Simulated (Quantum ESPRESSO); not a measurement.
# Titanium (P6_3/mmc): phonons by level of theory

How much do the vibrations of Titanium (P6_3/mmc) move from one level of theory to another?

Main program and level: Quantum ESPRESSO 7.5; DFT LDA, scalar-relativistic, plane waves, PseudoDojo norm-conserving pseudopotentials.

Report form: the programs' logs are mostly left out.

**1. Starting point**

The structure is hexagonal, space group P6_3/mmc (No. 194). The conventional cell has a = 2.950 Å, b = 2.950 Å, c = 4.680 Å, α = 90.00°, β = 90.00°, γ = 120.00°. Nearest to Ti lie 12 Ti at 2.89 to 2.95 Å.

**2. A first look**

A cheap run with smearing and empty bands tells whether the crystal has a gap, which decides between fixed occupations and smearing later on.

probe.in reads:

```
&CONTROL
  calculation = 'scf'
  prefix      = 'x'
  outdir      = './tmp'
  pseudo_dir  = './pseudo'
  tprnfor     = .true.
  tstress     = .true.
  verbosity   = 'high'
/
&SYSTEM
  ibrav       = 4
  celldm(1)   = 5.57469207
  celldm(3)   = 1.58644068
  nat         = 2
  ntyp        = 1
  ecutwfc     = 84.0
  occupations = 'smearing'
  smearing    = 'gaussian'
  degauss     = 0.01
/
&ELECTRONS
  conv_thr         = 1.0d-07
  mixing_beta      = 0.7
  electron_maxstep = 100
/
ATOMIC_SPECIES
 Ti     47.8670  Ti.upf
ATOMIC_POSITIONS crystal
 Ti     0.333333333   0.666666667   0.250000000
 Ti     0.666666667   0.333333333   0.750000000
K_POINTS automatic
 9 9 4 0 0 0
```

Run with:

```console
$ OMP_NUM_THREADS=1 mpirun -n 4 pw.x -nk 4 -in probe.in > probe.out
```

Wall time 40 s (4 MPI ranks of Intel Xeon at 2.50GHz (Skylake/Cascade Lake), shared host); 1.8 min of CPU time.

Numbers from this step:

- volume per atom: 17.64 Å³
- pressure: -9.879 GPa
- gap on the k-mesh: 0 eV

No gap opens on this mesh, so smearing is kept; the start stands at -9.9 GPa.

**3. Relaxing the cell and atoms**

The relaxation runs at a cutoff a fifth above that of the response, since stress converges more slowly with the basis than frequencies do. Forces and stress are brought to rest with tight thresholds.

relax.in reads:

```
&CONTROL
  calculation   = 'vc-relax'
  prefix        = 'x'
  outdir        = './tmp'
  pseudo_dir    = './pseudo'
  tprnfor       = .true.
  tstress       = .true.
  forc_conv_thr = 2.0d-05
  etot_conv_thr = 1.0d-07
  nstep         = 40
/
&SYSTEM
  ibrav       = 4
  celldm(1)   = 5.57469207
  celldm(3)   = 1.58644068
  nat         = 2
  ntyp        = 1
  ecutwfc     = 101
  occupations = 'smearing'
  smearing    = 'mv'
  degauss     = 0.02
/
&ELECTRONS
  conv_thr         = 1.0d-11
  mixing_beta      = 0.7
  electron_maxstep = 100
/
&IONS
/
&CELL
  press_conv_thr = 0.2
/
ATOMIC_SPECIES
 Ti     47.8670  Ti.upf
ATOMIC_POSITIONS crystal
 Ti     0.333333333   0.666666667   0.250000000
 Ti     0.666666667   0.333333333   0.750000000
K_POINTS automatic
 15 15 8 0 0 0
```

Run with:

```console
$ OMP_NUM_THREADS=1 mpirun -n 4 pw.x -nk 4 -in relax.in > relax.out
```

Elapsed: 19 min, on 4 MPI ranks.

Step by step:

| step | energy less that of the first step (eV) | largest force (eV/Å) | pressure (GPa) | volume (Å³) |
| --- | --- | --- | --- | --- |
| 1 | 0.0000 | 0.0000 | -9.81 | 35.27 |
| 2 | -0.0800 | 0.0000 | -4.75 | 33.54 |
| 3 | -0.0999 | 0.0000 | 0.65 | 32.06 |
| 4 | -0.1002 | 0.0000 | -0.03 | 32.23 |
| 5 | -0.1002 | 0.0000 | 0.00 | 32.22 |
| 6 | -0.1002 | 0.0000 | 0.01 | 32.22 |
| 7 | -0.1002 | 0.0000 | 0.01 | 32.22 |
| 8 | -0.1002 | 0.0000 | 0.00 | 32.22 |
| 9 | -0.1001 | 0.0000 | 0.00 | 32.22 |

| conventional cell, symmetrised | before | after | change |
| --- | --- | --- | --- |
| a (Å) | 2.950 | 2.866 | -2.8 % |
| b (Å) | 2.950 | 2.866 | -2.8 % |
| c (Å) | 4.680 | 4.529 | -3.2 % |
| volume (Å³/atom) | 17.64 | 16.11 | -8.7 % |

Final coordinates:

```xyz
2
Lattice="2.8660 0.0000 0.0000 -1.4330 2.4820 0.0000 0.0000 0.0000 4.5293" Properties=species:S:1:pos:R:3 pbc="T T T"
Ti    0.0000    1.6547    1.1323
Ti    1.4330    0.8273    3.3970
```

The last row of the table of steps is pw.x's closing run on a basis chosen anew for the final cell, so its energy can jump.

This step gave:

```yaml
volume_per_atom: 16.11 Å³
pressure: 0.001 GPa
```

The volume changes by -8.7 % from the cell with which this run began.

**4. Self-consistent run for the response**

The response is built on this ground state, so it is converged far tighter than an energy would need. Smearing stays on, as the first look found no gap above 0.3 eV.

scf.in reads:

```
&CONTROL
  calculation = 'scf'
  prefix      = 'x'
  outdir      = './tmp'
  pseudo_dir  = './pseudo'
  tprnfor     = .true.
  tstress     = .true.
/
&SYSTEM
  ibrav       = 4
  celldm(1)   = 5.41597162
  celldm(3)   = 1.58034243
  nat         = 2
  ntyp        = 1
  ecutwfc     = 84.0
  occupations = 'smearing'
  smearing    = 'mv'
  degauss     = 0.02
/
&ELECTRONS
  conv_thr         = 1.0d-12
  mixing_beta      = 0.7
  electron_maxstep = 100
/
ATOMIC_SPECIES
 Ti     47.8670  Ti.upf
ATOMIC_POSITIONS crystal
 Ti     0.333333333   0.666666667   0.250000000
 Ti     0.666666667   0.333333333   0.750000000
K_POINTS automatic
 16 16 8 0 0 0
```

Run with:

```console
$ OMP_NUM_THREADS=1 mpirun -n 4 pw.x -nk 4 -in scf.in > scf.out
```

Run time: 1.8 min. Hardware: 4 MPI ranks.

Read from the output:

```
pressure : 0.009 GPa
```

The cell stands at 0.009 GPa, close enough for phonons.

**5. Linear response at Γ**

At q = 0 one unit cell holds all displacements; symmetry groups them into irreducible representations that are solved one by one. With smeared occupations no response to a homogeneous field can be asked.

ph.in reads:

```
phonons
&INPUTPH
  prefix       = 'x'
  outdir       = './tmp'
  fildyn       = 'g.dyn'
  tr2_ph       = 1.0d-18
  alpha_mix(1) = 0.4
  nmix_ph      = 8
/
0.000000000000 0.000000000000 0.000000000000
```

Run with:

```console
$ OMP_NUM_THREADS=1 mpirun -n 4 ph.x -nk 4 -in ph.in > ph.out
```

Wall time 13 min (4 MPI ranks).

Read from the output:

- largest acoustic frequency at the zone centre before the sum rule: 1.89 cm⁻¹
- highest optical zone-centre mode (no LO-TO term): 210.3 cm⁻¹
- lowest optical zone-centre mode: 115.3 cm⁻¹

The acoustic modes at Γ come out as far as 1.9 cm⁻¹ from zero, where they should vanish, a small numerical error.

**6. Zone-centre analysis**

A rigid shift of the crystal must cost nothing, but grids and finite bases break this; the acoustic sum rule is imposed before the matrix is diagonalised again.

dynmat.in reads:

```
&INPUT
  fildyn = 'g.dyn'
  asr    = 'crystal'
  fileig = 'dynmat.eig'
/
```

Run with:

```console
$ dynmat.x -in dynmat.in > dynmat.out
```

It took 1 s on 1 thread.

Unit eigenvectors of the mass-weighted matrix after the sum rule; no LO-TO term. Modes at Γ:

| mode | frequency (cm⁻¹) | symmetry |
| --- | --- | --- |
| 1 | 0.0 | acoustic |
| 2 | 0.0 | acoustic |
| 3 | 0.0 | acoustic |
| 4 | 115.3 | E2g |
| 5 | 115.3 | E2g |
| 6 | 210.3 | B1g |

Displacements in mode 5 (115.3 cm⁻¹), the largest set to 1:
```
Ti1  0.00  1.00  0.00
Ti2  0.00 -1.00  0.00
```

Displacements in mode 6 (210.3 cm⁻¹), the largest set to 1:
```
Ti1  0.00  0.00  1.00
Ti2  0.00  0.00 -1.00
```

The rule moves no optical mode by more than 0.1 cm⁻¹.

**7. Relaxing the cell and atoms, PBE, PseudoDojo NC**

Each level has its own equilibrium cell, and frequencies belong to that cell.

The potential files change with the level, under the same file names as before.

This step: DFT PBE, scalar-relativistic, plane waves, PseudoDojo norm-conserving pseudopotentials (Quantum ESPRESSO 7.5).

Changes to relax.in since step 3:

```diff
@@ -13,4 +13,4 @@
   ibrav       = 4
-  celldm(1)   = 5.57469207
-  celldm(3)   = 1.58644068
+  celldm(1)   = 5.41597162
+  celldm(3)   = 1.58034243
   nat         = 2
```

Run with:

```console
$ OMP_NUM_THREADS=1 mpirun -n 4 pw.x -nk 4 -in relax.in > relax.out
```

Wall time 12 min (4 MPI ranks); 43 min of CPU time.

Relaxation path:

| step | energy less that of the first step (eV) | largest force (eV/Å) | pressure (GPa) | volume (Å³) |
| --- | --- | --- | --- | --- |
| 1 | 0.0000 | 0.0000 | 9.89 | 32.22 |
| 2 | -0.0661 | 0.0000 | 3.18 | 33.87 |
| 3 | -0.0751 | 0.0000 | 0.28 | 34.71 |
| 4 | -0.0752 | 0.0000 | 0.01 | 34.80 |
| 5 | -0.0752 | 0.0000 | 0.00 | 34.80 |
| 6 | -0.0752 | 0.0000 | -0.01 | 34.80 |
| 7 | -0.0752 | 0.0000 | 0.00 | 34.80 |
| 8 | -0.0753 | 0.0000 | 0.00 | 34.80 |

| conventional cell, symmetrised | before | after | change |
| --- | --- | --- | --- |
| a (Å) | 2.866 | 2.941 | +2.6 % |
| b (Å) | 2.866 | 2.941 | +2.6 % |
| c (Å) | 4.529 | 4.647 | +2.6 % |
| volume (Å³/atom) | 16.11 | 17.40 | +8.0 % |

The relaxed structure:

```xyz
2
Lattice="2.9407 0.0000 0.0000 -1.4704 2.5467 0.0000 0.0000 0.0000 4.6468" Properties=species:S:1:pos:R:3 pbc="T T T"
Ti    0.0000    1.6978    1.1617
Ti    1.4704    0.8489    3.4851
```

This step gave:

| Quantity | Value |
| --- | --- |
| volume per atom | 17.40 Å³ |
| pressure | -0.003000 GPa |

The volume changes by +8.0 % from the cell with which this run began.

**8. Ground state, PBE, PseudoDojo NC**

Changes to scf.in since step 4:

```diff
@@ -10,4 +10,4 @@
   ibrav       = 4
-  celldm(1)   = 5.41597162
-  celldm(3)   = 1.58034243
+  celldm(1)   = 5.55714533
+  celldm(3)   = 1.58017235
   nat         = 2
```

Run with:

```console
$ OMP_NUM_THREADS=1 mpirun -n 4 pw.x -nk 4 -in scf.in > scf.out
```

Elapsed: 2.4 min, on 4 MPI ranks.

Numbers from this step:

| Quantity | Value |
| --- | --- |
| pressure | -0.009333 GPa |

**9. Linear response at Γ, PBE, PseudoDojo NC**

It starts from a fresh copy of the ground state of step 8.

ph.in is that of step 5.

Run with:

```console
$ OMP_NUM_THREADS=1 mpirun -n 4 ph.x -nk 4 -in ph.in > ph.out
```

It took 23 min on 4 MPI ranks.

Read from the output:

| Item | Value |
| --- | --- |
| largest acoustic frequency at the zone centre before the sum rule | -2.39 cm⁻¹ |
| highest optical zone-centre mode (no LO-TO term) | 184.4 cm⁻¹ |
| lowest optical zone-centre mode | 132.2 cm⁻¹ |

The acoustic modes at Γ come out as far as 2.4 cm⁻¹ from zero, where they should vanish, a small numerical error.

**10. Modes with the sum rule, PBE, PseudoDojo NC**

dynmat.in is that of step 6.

Run with:

```console
$ dynmat.x -in dynmat.in > dynmat.out
```

Run time: 0.81 s. Hardware: 1 thread.

Unit eigenvectors of the mass-weighted matrix after the sum rule; no LO-TO term. Modes at Γ:

| mode | frequency (cm⁻¹) | symmetry |
| --- | --- | --- |
| 1 | 0.0 | acoustic |
| 2 | 0.0 | acoustic |
| 3 | 0.0 | acoustic |
| 4 | 132.2 | E2g |
| 5 | 132.2 | E2g |
| 6 | 184.4 | B1g |

Displacements in mode 5 (132.2 cm⁻¹), the largest set to 1:
```
Ti1  0.00  1.00  0.00
Ti2  0.00 -1.00  0.00
```

Displacements in mode 6 (184.4 cm⁻¹), the largest set to 1:
```
Ti1  0.00  0.00  1.00
Ti2  0.00  0.00 -1.00
```

With PBE and PseudoDojo NC the highest optical mode lies at 184 cm⁻¹, -12.3 % from the first level, in a cell 8.0 % larger.

**11. A frozen mode, PBE, PseudoDojo NC**

The atoms are moved along one mode, by 0.015 Å at most in any Cartesian component, and the restoring forces give its frequency without the response code: a check of the response kernel of this functional.

frozen.in reads:

```
&CONTROL
  calculation = 'scf'
  prefix      = 'x'
  outdir      = './tmp'
  pseudo_dir  = './pseudo'
  tprnfor     = .true.
/
&SYSTEM
  ibrav       = 4
  celldm(1)   = 5.55714533
  celldm(3)   = 1.58017235
  nat         = 2
  ntyp        = 1
  ecutwfc     = 84.0
  occupations = 'smearing'
  smearing    = 'mv'
  degauss     = 0.02
/
&ELECTRONS
  conv_thr         = 1.0d-11
  mixing_beta      = 0.7
  electron_maxstep = 100
/
ATOMIC_SPECIES
 Ti     47.8670  Ti.upf
ATOMIC_POSITIONS crystal
 Ti     0.333333333   0.666666667   0.253228003
 Ti     0.666666667   0.333333333   0.746771997
K_POINTS automatic
 16 16 8 0 0 0
```

Run with:

```console
$ OMP_NUM_THREADS=1 mpirun -n 4 pw.x -nk 4 -in frozen.in > frozen.out
```

It took 2.3 min on 4 MPI ranks.

Numbers from this step:

```
frequency from the forces      : 186.3 cm⁻¹
frequency from linear response : 184.4 cm⁻¹
```

The forces give 186.3 cm⁻¹ against 184.4 cm⁻¹ from linear response after the sum rule.

**12. Check by a frozen phonon, PBE, PseudoDojo NC**

Changes to frozen.in since step 11:

```diff
@@ -26,4 +26,4 @@
 ATOMIC_POSITIONS crystal
- Ti     0.333333333   0.666666667   0.253228003
- Ti     0.666666667   0.333333333   0.746771997
+ Ti     0.338434134   0.666666667   0.250000000
+ Ti     0.661565866   0.333333333   0.750000000
 K_POINTS automatic
```

Elapsed: 6.5 min, on 4 MPI ranks; 26 min of CPU time.

Numbers from this step:

```
frequency from the forces      : 132.1 cm⁻¹
frequency from linear response : 132.2 cm⁻¹
```

The forces give 132.1 cm⁻¹ against 132.2 cm⁻¹ from linear response after the sum rule.

**13. Relaxation, PBEsol, PseudoDojo NC**

The potential files change with the level, under the same file names as before.

This step: DFT PBEsol, scalar-relativistic, plane waves, PseudoDojo norm-conserving pseudopotentials (Quantum ESPRESSO 7.5).

relax.in is that of step 7.

Run with:

```console
$ OMP_NUM_THREADS=1 mpirun -n 4 pw.x -nk 4 -in relax.in > relax.out
```

Run time: 8.4 min. Hardware: 4 MPI ranks; 33 min of CPU time.

Relaxation path:

| step | energy less that of the first step (eV) | largest force (eV/Å) | pressure (GPa) | volume (Å³) |
| --- | --- | --- | --- | --- |
| 1 | 0.0000 | 0.0000 | 4.84 | 32.22 |
| 2 | -0.0160 | 0.0000 | 1.63 | 33.02 |
| 3 | -0.0183 | 0.0000 | 0.07 | 33.44 |
| 4 | -0.0183 | 0.0000 | 0.00 | 33.46 |
| 5 | -0.0183 | 0.0000 | -0.01 | 33.47 |
| 6 | -0.0183 | 0.0000 | -0.01 | 33.47 |
| 7 | -0.0183 | 0.0000 | 0.00 | 33.47 |
| 8 | -0.0183 | 0.0000 | 0.00 | 33.47 |

| conventional cell, symmetrised | before | after | change |
| --- | --- | --- | --- |
| a (Å) | 2.866 | 2.903 | +1.3 % |
| b (Å) | 2.866 | 2.903 | +1.3 % |
| c (Å) | 4.529 | 4.586 | +1.3 % |
| volume (Å³/atom) | 16.11 | 16.73 | +3.9 % |

Final coordinates:

```xyz
2
Lattice="2.9028 0.0000 0.0000 -1.4514 2.5139 0.0000 0.0000 0.0000 4.5859" Properties=species:S:1:pos:R:3 pbc="T T T"
Ti    0.0000    1.6759    1.1465
Ti    1.4514    0.8380    3.4395
```

Read from the output:

| Property | Result |
| --- | --- |
| volume per atom | 16.73 Å³ |
| pressure | -0.002 GPa |

The volume changes by +3.9 % from the cell with which this run began.

**14. Ground state, PBEsol, PseudoDojo NC**

Changes to scf.in since step 8:

```diff
@@ -10,4 +10,4 @@
   ibrav       = 4
-  celldm(1)   = 5.55714533
-  celldm(3)   = 1.58017235
+  celldm(1)   = 5.48553732
+  celldm(3)   = 1.57981953
   nat         = 2
```

Run with:

```console
$ OMP_NUM_THREADS=1 mpirun -n 4 pw.x -nk 4 -in scf.in > scf.out
```

The job ended after 97 s (4 MPI ranks; 6.5 min of CPU time).

Numbers from this step:

```yaml
pressure: -0.009000 GPa
```

**15. Linear response at Γ, PBEsol, PseudoDojo NC**

It starts from a fresh copy of the ground state of step 14.

ph.in is that of step 9.

Run with:

```console
$ OMP_NUM_THREADS=1 mpirun -n 4 ph.x -nk 4 -in ph.in > ph.out
```

Elapsed: 19 min, on 4 MPI ranks; 74 min of CPU time.

This step gave:

* largest acoustic frequency at the zone centre before the sum rule: -1.36 cm⁻¹
* highest optical zone-centre mode (no LO-TO term): 197.6 cm⁻¹
* lowest optical zone-centre mode: 127.2 cm⁻¹

The acoustic modes at Γ come out as far as 1.4 cm⁻¹ from zero, where they should vanish, a small numerical error.

**16. Modes with the sum rule, PBEsol, PseudoDojo NC**

dynmat.in is that of step 10.

Run with:

```console
$ dynmat.x -in dynmat.in > dynmat.out
```

It took 0.74 s on 1 thread.

Unit eigenvectors of the mass-weighted matrix after the sum rule; no LO-TO term. Modes at Γ:

| mode | frequency (cm⁻¹) | symmetry |
| --- | --- | --- |
| 1 | 0.0 | acoustic |
| 2 | 0.0 | acoustic |
| 3 | 0.0 | acoustic |
| 4 | 127.2 | E2g |
| 5 | 127.2 | E2g |
| 6 | 197.6 | B1g |

Displacements in mode 4 (127.2 cm⁻¹), the largest set to 1:
```
Ti1  0.00  1.00  0.00
Ti2  0.00 -1.00  0.00
```

Displacements in mode 6 (197.6 cm⁻¹), the largest set to 1:
```
Ti1  0.00  0.00  1.00
Ti2  0.00  0.00 -1.00
```

With PBEsol and PseudoDojo NC the highest optical mode lies at 198 cm⁻¹, -6.0 % from the first level, in a cell 3.9 % larger.

**17. Check by a frozen phonon, PBEsol, PseudoDojo NC**

Changes to frozen.in since step 12:

```diff
@@ -9,4 +9,4 @@
   ibrav       = 4
-  celldm(1)   = 5.55714533
-  celldm(3)   = 1.58017235
+  celldm(1)   = 5.48553732
+  celldm(3)   = 1.57981953
   nat         = 2
@@ -26,4 +26,4 @@
 ATOMIC_POSITIONS crystal
- Ti     0.338434134   0.666666667   0.250000000
- Ti     0.661565866   0.333333333   0.750000000
+ Ti     0.333333333   0.666666667   0.253270871
+ Ti     0.666666667   0.333333333   0.746729129
 K_POINTS automatic
```

Run with:

```console
$ OMP_NUM_THREADS=1 mpirun -n 4 pw.x -nk 4 -in frozen.in > frozen.out
```

The job ended after 2 min (4 MPI ranks).

This step gave:

- frequency from the forces: 199.5 cm⁻¹
- frequency from linear response: 197.6 cm⁻¹

The forces give 199.5 cm⁻¹ against 197.6 cm⁻¹ from linear response after the sum rule.

**18. A frozen mode, PBEsol, PseudoDojo NC**

Changes to frozen.in since step 17:

```diff
@@ -26,4 +26,4 @@
 ATOMIC_POSITIONS crystal
- Ti     0.333333333   0.666666667   0.253270871
- Ti     0.666666667   0.333333333   0.746729129
+ Ti     0.336316725   0.672633451   0.250000000
+ Ti     0.663683275   0.327366549   0.750000000
 K_POINTS automatic
```

Elapsed: 3 min, on 4 MPI ranks; 12 min of CPU time.

This step gave:

* frequency from the forces: 127.7 cm⁻¹
* frequency from linear response: 127.2 cm⁻¹

The forces give 127.7 cm⁻¹ against 127.2 cm⁻¹ from linear response after the sum rule.

**19. All levels side by side**

Crystal sum rule. Levels:

| functional | potentials | ecutwfc (Ry) | k mesh | volume (Å³/atom) | pressure (GPa) | gap (eV) | optical mode 1 (cm⁻¹) | optical mode 2 (cm⁻¹) | optical mode 3 (cm⁻¹) | mean ε∞ | CPU time (s) |
| --- | --- | --- | --- | --- | --- | --- | --- | --- | --- | --- | --- |
| LDA | PseudoDojo norm-conserving | 84 | 16x16x8 | 16.11 | 0.01 | 0 | 115.3 | 115.3 | 210.3 | – | 3249 |
| PBE | PseudoDojo norm-conserving | 84 | 16x16x8 | 17.4 | -0.01 | 0 | 132.2 | 132.2 | 184.4 | – | 5916 |
| PBEsol | PseudoDojo norm-conserving | 84 | 16x16x8 | 16.73 | -0.01 | 0 | 127.2 | 127.2 | 197.6 | – | 4833 |

**20. Outcome**

```json
{"space group after relaxation": "P6_3/mmc", "volume per atom": "16.1 Å³", "highest optical zone-centre mode (no LO-TO term)": "210.3 cm⁻¹", "lowest optical zone-centre mode": "115.3 cm⁻¹", "imaginary optical modes at the zone centre, first level (no q mesh in this session)": "none", "highest listed optical mode, LDA with PseudoDojo NC": "210.3 cm⁻¹", "highest listed optical mode, PBE with PseudoDojo NC": "184.4 cm⁻¹", "highest listed optical mode, PBEsol with PseudoDojo NC": "197.6 cm⁻¹"}
```

**Reading.** Counted from their means, the levels span 7.7 % in volume and 13.1 % in the highest listed mode. Levels with a larger cell give a softer mode. At the LDA level the optical modes of Titanium (P6_3/mmc) at the zone centre run from 115 to 210 cm⁻¹. These are harmonic frequencies at zero temperature: anharmonic shifts and linewidths and thermal expansion are left out. In a metal the frequencies hang on the k mesh and the smearing, most of all near Kohn anomalies.

[Host names and launcher messages were left out of these logs when they were recorded.]

[Logs are printed without paths, hosts, clocks, repeated set-up lines and the standing remarks that a program may print on its own settings, such as how far it seeks lower states.]

[Hosts, paths, dates, database ids (printed as entryN), source tags and the programs' standing remarks are cut or masked in the printed files.]
